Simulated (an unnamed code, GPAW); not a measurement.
## Optical spectrum of RbS3I (model structure), level by level

Aim: to see which settings the spectrum of RbS3I (model structure) depends on. The structure is a model built here, which may or may not match a known phase. It was built so: All K replaced by Rb and O replaced by S in the R3m structure of KIO3. The cell is first relaxed with the unnamed code.

Main program and level: GPAW 26.7.0; DFT, PBE, plane-wave PAW (GPAW data sets), scalar-relativistic, RPA, optical limit.

## Step 1: The structure

It takes space group R3m (No. 160, trigonal). Conventional cell: a = 7.755 Å, b = 7.755 Å, c = 9.694 Å, α = 90.00°, β = 90.00°, γ = 120.00°. Nearest to I lie 3 S at 2.19 Å and 7 Rb at 4.73 to 4.79 Å. Nearest to Rb lie 12 S at 3.69 to 4.25 Å and 7 I at 4.73 to 4.79 Å. S has 1 I at 2.19 Å and 4 Rb at 3.69 to 4.25 Å nearest. All K replaced by Rb and O replaced by S in the R3m structure of KIO3. Farther neighbours and most contacts between anions are not listed.

## Step 2: Relaxation

Spectra hang on bond lengths, so the cell is first brought to its minimum.

This step: DFT, PBE, plane-wave PAW, default files, scalar-relativistic, relaxation (unnamed code).

input.yaml

```yaml
crystal:
  lattice:
    - [3.8777219995, 2.2388038403, 3.23131267]
    - [-3.8777219995, 2.2388038403, 3.23131267]
    - [0.0, -4.4776076805, 3.23131267]
  atoms:
    - { symbol: I, position: [0.5, 0.5, 0.5] }
    - { symbol: Rb, position: [0.0093, 0.0093, 0.0093] }
    - { symbol: S, position: [0.1072, 0.5442, 0.5442] }
    - { symbol: S, position: [0.5442, 0.5442, 0.1072] }
    - { symbol: S, position: [0.5442, 0.1072, 0.5442] }
kpoints:
  mp_grid: { grid: [4, 4, 4] }
scf:
  occupations: { method: fermi_dirac, width: 0.05 }
hamiltonian:
  xc: pbe
output:
  forces: true
  stress: true
relax:
  f_tol: 0.02
  max_steps: 50
  cell: {}
```

Launch:

```sh
$ dft run input.yaml --threads 1 --pin off --max-ram 4096MiB --backend cpu --events-out ev --progress --plain --runs-dir out
```

Numbers of over 12 decimals in the logs are rounded to 6 here.

Output:

```text
Engine: dft, aarch64-unknown-linux-gnu
Pseudopotentials: kind: paw
Pseudopotential: I, paw, valence charge 17, recommended cutoff 420 eV (normal), I.paw
Pseudopotential: Rb, paw, valence charge 9, recommended cutoff 420 eV (normal), Rb.paw
Pseudopotential: S, paw, valence charge 6, recommended cutoff 420 eV (normal), S.paw
Functional definition: PBE
  parameter kappa = 0.804
[...]
cell:  # Å, volume = 171.2034 Å³
    - [3.620273, 2.090166, 3.770849]
    - [-3.620273, 2.090166, 3.770849]
    - [2.2002878725982963e-17, -4.180331, 3.770849]
  atoms:
    - { symbol: I, position: [0.482853, 0.482853, 0.482853] }
    - { symbol: Rb, position: [0.00356954, 0.00356954, 0.00356954] }
    - { symbol: S, position: [0.058938, 0.579770, 0.579770] }
    - { symbol: S, position: [0.579770, 0.579770, 0.058938] }
    - { symbol: S, position: [0.579770, 0.058938, 0.579770] }
[key lines of the parts left out:]
SCF converged after 6 iterations
Free energy (F): -13486.332562 eV
Fermi energy:    3.443746 eV
P = ⅓ Tr σ = -0.0034 GPa (-0.034 kbar)
```

It took 66 s on 1 thread of Arm Neoverse V1, shared host; peak memory 0.37 GiB.

The steps of the relaxation:

```tsv
step	energy less that of the first step (eV)	largest force component (eV/Å)	pressure (GPa)	volume (Å³)
1	0.0000	2.6475	5.63	168.32
2	-0.6368	0.0695	-0.25	172.34
3	-0.6869	0.0466	-0.19	170.53
4	-0.7682	0.1337	0.38	164.35
5	-0.7850	0.1642	0.62	163.31
6	-0.7950	0.0255	0.13	167.22
7	-0.7960	0.0170	0.00	168.94
8*	-0.7989	0.0170	0.04	168.94
9	-0.7997	0.0137	-0.03	170.78
10	-0.7998	0.0109	0.00	171.20
11*	-0.7999	0.0109	0.00	171.20
```

Relaxation steps marked * repeat the geometry before them on a plane-wave basis chosen anew for their cell, so energy and pressure can jump there.

The run keeps the 6 symmetry operations that it works with, so distortions that break them were not tested.

```tsv
cell as run	before	after	change
a (Å)	5.522	5.630	+2.0 %
b (Å)	5.522	5.630	+2.0 %
c (Å)	5.522	5.630	+2.0 %
α (°)	89.22	80.04	-10.3 %
β (°)	89.22	80.04	-10.3 %
γ (°)	89.22	80.04	-10.3 %
volume (Å³/atom)	33.66	34.24	+1.7 %
```

The atoms that moved most (Å, as changes of fractional coordinates times the final cell):

```tsv
atom	dx	dy	dz	length
S3	-0.303	-0.175	0.086	0.361
S5	0.303	-0.175	0.086	0.361
S4	0.000	0.350	0.086	0.361
I1	0.000	0.000	-0.194	0.194
Rb2	0.000	0.000	-0.065	0.065
```

Final coordinates:

```cif
data_structure
_symmetry_space_group_name_H-M 'P 1'
_symmetry_Int_Tables_number 1
_cell_length_a 5.6298
_cell_length_b 5.6298
_cell_length_c 5.6298
_cell_angle_alpha 80.040
_cell_angle_beta 80.040
_cell_angle_gamma 80.040
_cell_volume 171.20
loop_
_atom_site_label
_atom_site_type_symbol
_atom_site_fract_x
_atom_site_fract_y
_atom_site_fract_z
_atom_site_occupancy
I1 I 0.48285 0.48285 0.48285 1
Rb2 Rb 0.00357 0.00357 0.00357 1
S3 S 0.05894 0.57977 0.57977 1
S4 S 0.57977 0.57977 0.05894 1
S5 S 0.57977 0.05894 0.57977 1
```

The relaxation ends with a largest force component of 0.011 eV/Å and a pressure of 0.00 GPa.

## Step 3: Ground state

The self-consistent density comes first; it also tells whether there is a gap, which decides the occupations and the need for a Drude term.

This step: DFT, PBE, plane-wave PAW (GPAW data sets), scalar-relativistic, ground state (GPAW 26.7.0).

gs.py

```python
from ase import Atoms
from ase.dft.bandgap import bandgap
from gpaw import GPAW, PW, FermiDirac

atoms = Atoms(['I', 'Rb', 'S', 'S', 'S'],
              cell=[[3.620273025166, 2.090165605620, 3.770849145800],
                    [-3.620273025166, 2.090165605620, 3.770849145800],
                    [0.000000000000, -4.180331211239, 3.770849145800]],
              scaled_positions=[[0.482853430900, 0.482853430900, 0.482853430900],
                                [0.003569541100, 0.003569541100, 0.003569541100],
                                [0.058937578800, 0.579769724600, 0.579769724600],
                                [0.579769724600, 0.579769724600, 0.058937578800],
                                [0.579769724600, 0.058937578800, 0.579769724600]],
              pbc=[True, True, True])
atoms.calc = GPAW(mode=PW(500), xc='PBE', kpts={'size': (4, 4, 4), 'gamma': True},
                  occupations=FermiDirac(0.05), maxiter=150, txt='gs.txt')
print('energy (eV)', atoms.get_potential_energy())
print('Fermi level (eV)', atoms.calc.get_fermi_level())
print('valence electrons', atoms.calc.get_number_of_electrons())
print('gap (eV)', bandgap(atoms.calc, output=None)[0])
print('direct gap (eV)', bandgap(atoms.calc, direct=True, output=None)[0])
atoms.calc.write('gs.gpw')
```

Launch:

```sh
$ OMP_NUM_THREADS=1 python gs.py
```

Output:

```text
__  _  _
 | _ |_)|_||  |
 |__||  | ||/\| - 26.7.0

Versions:
  Python: 3.12.14
  ASE:    3.29.0
  Numpy:  2.5.5
  Scipy:  1.18.1
  Libxc:  7.0.0

Input parameters:
  mode=PW(ecut=500.0),
  kpts=MonkhorstPack(size=(4, 4, 4), gamma=True),
  maxiter=150,
  occupations=Occupations(name='fermi-dirac', width=0.05, fixmagmom=False),
  xc=XC(name='PBE')

Diagonalizing LCAO Hamiltonian
Converting LCAO to pw mode

            IS
[...]
|          9 |        -3.333 |     2.000 |
|         10 |        -3.157 |     2.000 |
[...]
|         19 |         4.982 |     0.000 |
|         20 |         5.821 |     0.000 |

Gap: 0.405 eV
Transition (v -> c):
  (s=0, k=12, n=16, [0.50, 0.50, 0.50]) -> (s=0, k=12, n=17, [0.50, 0.50, 0.50])
No difference between direct/indirect transitions

--- standard output ---
energy (eV) -14.402244
Fermi level (eV) 2.203169
valence electrons 34.0
gap (eV) 0.405414
direct gap (eV) 0.405414
[key lines of the parts left out:]
Converged in 9 steps
Free energy:     -14.402437
dipole moment: (0.000000, -0.000000, -63.626657)  # |e|*Ang
```

Read-outs, printed or worked out from the files:

| Item | Value |
| --- | --- |
| energy | -14.40 eV |
| Fermi energy | 2.203 eV |
| gap on the k-mesh | 0.4054 eV |
| direct gap on the mesh | 0.4054 eV |
| electrons | 34 |

There is a gap, 0.41 eV on this mesh (points off the mesh can give less), so no carriers' term is needed.

## Step 4: Bands for the response

The response needs many more empty bands than the density does.

This step: DFT, PBE, plane-wave PAW (GPAW data sets), scalar-relativistic, bands at fixed density (GPAW 26.7.0).

nscf.py

```python
from ase.dft.bandgap import bandgap
from gpaw import GPAW, FermiDirac

calc = GPAW('gs.gpw').fixed_density(kpts={'size': (6, 6, 6), 'gamma': True}, nbands=78, convergence={'bands': 72},
                                    occupations=FermiDirac(0.001), txt='nscf.txt')
print('gap (eV)', bandgap(calc, output=None)[0])
print('direct gap (eV)', bandgap(calc, direct=True, output=None)[0])
print('top band over the Fermi level (eV)', min(calc.get_eigenvalues(kpt=k)[71] for k in range(len(calc.get_ibz_k_points()))) - calc.get_fermi_level())
calc.write('full.gpw', mode='all')
```

Launch:

```sh
$ OMP_NUM_THREADS=1 python nscf.py
```

Output:

```text
Diagonalizing LCAO Hamiltonian
Converting LCAO to pw mode
convergence criteria:
- Maximum integral of absolute [eigenst]ate change: 4e-08 eV^2 / valence electron
maximum number of iterations: 150

SCF iterations
|iter     |      energy | eigst |  dens |
|iter:   1||             | +3.68 |       |
|iter:   2||             | +2.43 |       |
|iter:   3||             | +1.44 |       |
[...]
|iter:  18||             | -7.14 |       |
|iter:  19||             | -7.39 |       |
|iter:  20||             | -7.72c|       |
SCF steps: 20
  __  _  _
 | _ |_)|_||  |
 |__||  | ||/\| - 26.7.0

Versions:
  Python: 3.12.14
  ASE:    3.29.0
  Numpy:  2.5.5
  Scipy:  1.18.1
  Libxc:  7.0.0

Input parameters:
  mode=PW(ecut=500.0),
  convergence={'bands': 72},
  gpts=array([30, 30, 30]),
  kpts=MonkhorstPack(size=(6, 6, 6), gamma=True),
  maxiter=150,
  nbands=78,
  occupations=Occupations(name='fermi-dirac', width=0.001, fixmagmom=False),
  parallel={},
  xc=XC(name='PBE')

--- standard output ---
gap (eV) 0.405414
direct gap (eV) 0.405414
top band over the Fermi level (eV) 23.170338
```

## Step 5: Dielectric function, RPA

Transitions between filled and empty bands, summed over the zone, give the optical response, so mesh, band count and broadening shape it.

The induced potential is part of this response.

This step: DFT, PBE, plane-wave PAW (GPAW data sets), scalar-relativistic, RPA, optical limit (GPAW 26.7.0).

df.py

```python
from gpaw.response.df import DielectricFunction

df = DielectricFunction('full.gpw', frequencies={'type': 'nonlinear', 'domega0': 0.03, 'omega2': 8},
                        ecut=60,
                        eta=0.15,
                        nbands=72,
                        txt='df.txt')
for direction in ['x', 'z']:
    df.get_dielectric_function(xc='RPA', direction=direction, filename=f'df_{direction}.csv')
```

Launch:

```sh
$ OMP_NUM_THREADS=1 python df.py
```

Output:

```text
Using integrator: PointIntegrator
NonLinearFrequencyDescriptor(from 0.000 to 50.231 eV, 466 points)
Nonperiodic BCs:  [False False False]
Using integrator: PointIntegrator
NonLinearFrequencyDescriptor(from 0.000 to 50.231 eV, 466 points)
Nonperiodic BCs:  [False False False]

Calculating chi0 body with:
    Ground state adapter containing:
    Number of spins: 1
    Number of kpoints: 216
    Number of irreducible kpoints: 32
    Number of completely occupied states: 17
    Number of partially occupied states: 17

    Linear response parametrization:
    q_c: [0.0, 0.0, 0.0]
[...]
Calculating chi0 optical extensions with:
    Ground state adapter containing:
    Number of spins: 1
    Number of kpoints: 216
    Number of irreducible kpoints: 32
    Number of completely occupied states: 17
    Number of partially occupied states: 17

    Linear response parametrization:
    Number of frequency points: 466
    Planewave cutoff: 60.0
    Number of bands: 72
    Number of planewaves: 191
    Broadening (eta): 0.15
Integrating chi0 head and wings.

Symmetries of q_c:
    Direct symmetries (Uq -> q): 6
    Indirect symmetries (TUq -> q): 6
In total 12 allowed symmetries.

32 groups of equivalent kpoints. 85.185185% reduction.

Integral kind: spectral function wings
```

This step gave:

- electronic dielectric constant ε∞, mean over x, y and z (by symmetry where fewer were run): 6.938

Sum at mesh points, not converged in k; values under the direct gap are tails of Lorentzian lines. Im ε against photon energy; read off at these points:

```tsv
photon energy (eV)	E ∥ x	E ∥ z
0.00	0	0
0.50	0.965	0.103
1.00	2.20	0.723
1.50	4.05	1.43
2.00	6.01	2.21
2.39	6.56	2.85
2.50	6.48	2.89
3.00	5.14	2.16
3.50	3.15	1.48
4.00	2.04	0.722
4.50	1.71	0.521
5.00	1.59	0.528
5.50	1.34	1.10
6.00	1.98	1.86
6.50	2.46	1.56
7.00	4.11	2.61
7.10	4.21	2.84
7.38	4.00	3.28
7.50	3.84	3.06
8.00	3.06	2.27
8.50	2.72	1.72
9.00	2.79	1.36
9.50	2.63	1.87
10.00	2.11	1.89
10.50	1.98	1.95
11.00	1.56	1.88
11.50	1.31	1.69
12.00	1.03	1.35
12.50	0.981	1.30
13.00	0.927	1.29
13.50	0.876	1.20
14.00	0.872	1.24
14.50	0.788	1.31
15.00	0.820	1.26
15.50	0.795	1.11
16.00	0.771	1.06
16.50	0.765	0.850
17.00	0.740	0.813
17.50	0.639	0.691
18.00	0.623	0.687
18.50	0.590	0.725
19.00	0.543	0.672
19.50	0.544	0.678
20.00	0.582	0.709
20.50	0.536	0.687
21.00	0.484	0.604
21.50	0.439	0.505
```

## Step 6: ALDA kernel

The adiabatic LDA kernel adds short-range exchange and correlation to the response; in crystals it binds no excitons.

This step: DFT, PBE, plane-wave PAW (GPAW data sets), scalar-relativistic, linear-response TDDFT with the ALDA kernel, optical limit (GPAW 26.7.0).

df.py, as its differences from that of step 5:

```diff
@@ -8,2 +8,2 @@
 for direction in ['x', 'z']:
-    df.get_dielectric_function(xc='RPA', direction=direction, filename=f'df_{direction}.csv')
+    df.get_dielectric_function(xc='ALDA', direction=direction, filename=f'df_{direction}.csv')
```

Launch:

```sh
$ OMP_NUM_THREADS=1 python df.py
```

Output:

```text
Using integrator: PointIntegrator
NonLinearFrequencyDescriptor(from 0.000 to 50.231 eV, 466 points)
Nonperiodic BCs:  [False False False]
Using integrator: PointIntegrator
NonLinearFrequencyDescriptor(from 0.000 to 50.231 eV, 466 points)
Nonperiodic BCs:  [False False False]

Calculating chi0 body with:
    Ground state adapter containing:
    Number of spins: 1
    Number of kpoints: 216
    Number of irreducible kpoints: 32
    Number of completely occupied states: 17
    Number of partially occupied states: 17

    Linear response parametrization:
    q_c: [0.0, 0.0, 0.0]
[...]
Calculating chi0 optical extensions with:
    Ground state adapter containing:
    Number of spins: 1
    Number of kpoints: 216
    Number of irreducible kpoints: 32
    Number of completely occupied states: 17
    Number of partially occupied states: 17

    Linear response parametrization:
    Number of frequency points: 466
    Planewave cutoff: 60.0
    Number of bands: 72
    Number of planewaves: 191
    Broadening (eta): 0.15
Integrating chi0 head and wings.

Symmetries of q_c:
    Direct symmetries (Uq -> q): 6
    Indirect symmetries (TUq -> q): 6
In total 12 allowed symmetries.

32 groups of equivalent kpoints. 85.185185% reduction.

Integral kind: spectral function wings
```

This step gave:

```
electronic dielectric constant ε∞, mean over x, y and z (by symmetry where fewer were run) : 7.290
```

The runs together, line E ∥ x. The Im ε, E ∥ x by photon energy; read off at these points:

```tsv
photon energy (eV)	base run	ALDA kernel
0.0	0	0
1.0	2.20	2.33
2.0	6.01	6.33
2.4	6.56	6.98
3.0	5.14	5.29
4.0	2.04	2.26
5.0	1.59	1.50
6.0	1.98	2.58
7.0	4.11	4.91
8.0	3.06	3.32
9.0	2.79	2.79
10.0	2.11	1.96
11.0	1.56	1.45
12.0	1.03	1.01
13.0	0.927	0.946
14.0	0.872	0.942
15.0	0.820	0.930
16.0	0.771	0.813
17.0	0.740	0.755
18.0	0.623	0.639
19.0	0.543	0.572
20.0	0.582	0.620
21.0	0.484	0.492
```

ε∞ goes from 6.94 to 7.29.

The most distinct maxima of the Im ε, E ∥ x (base run) lie at 2.39 and 7.10 eV, the highest at 2.39 eV. 

## Step 7: Outcome

* electronic dielectric constant ε∞, mean over x, y and z (by symmetry where fewer were run) (RPA): 6.94

What this shows: ε∞ moves in “ALDA kernel” (+5 %). On the mesh the gap is 0.41 eV and the least direct gap 0.41 eV. In the base spectrum excitons and phonon-assisted transitions are missing; PBE gaps are as a rule too small, which pulls the onset down and ε∞ up. Spin-orbit coupling is left out although heavy atoms are present. In the base run the sum runs over mesh points 0.19 Å⁻¹ apart with no interpolation, so peaks are partly noise of the mesh; over so small a direct gap single mesh points weigh heavily, so ε∞, n and their changes from run to run can be far off.

[Machine, clock and banner lines and Python warnings are left out of the logs.]

[Logs are printed without paths, hosts, clocks, repeated set-up lines and the standing remarks that a program may print on its own settings, such as how far it seeks lower states.]

[Hosts, paths, dates, database ids (printed as entryN), source tags and the programs' standing remarks are cut or masked in the printed files.]
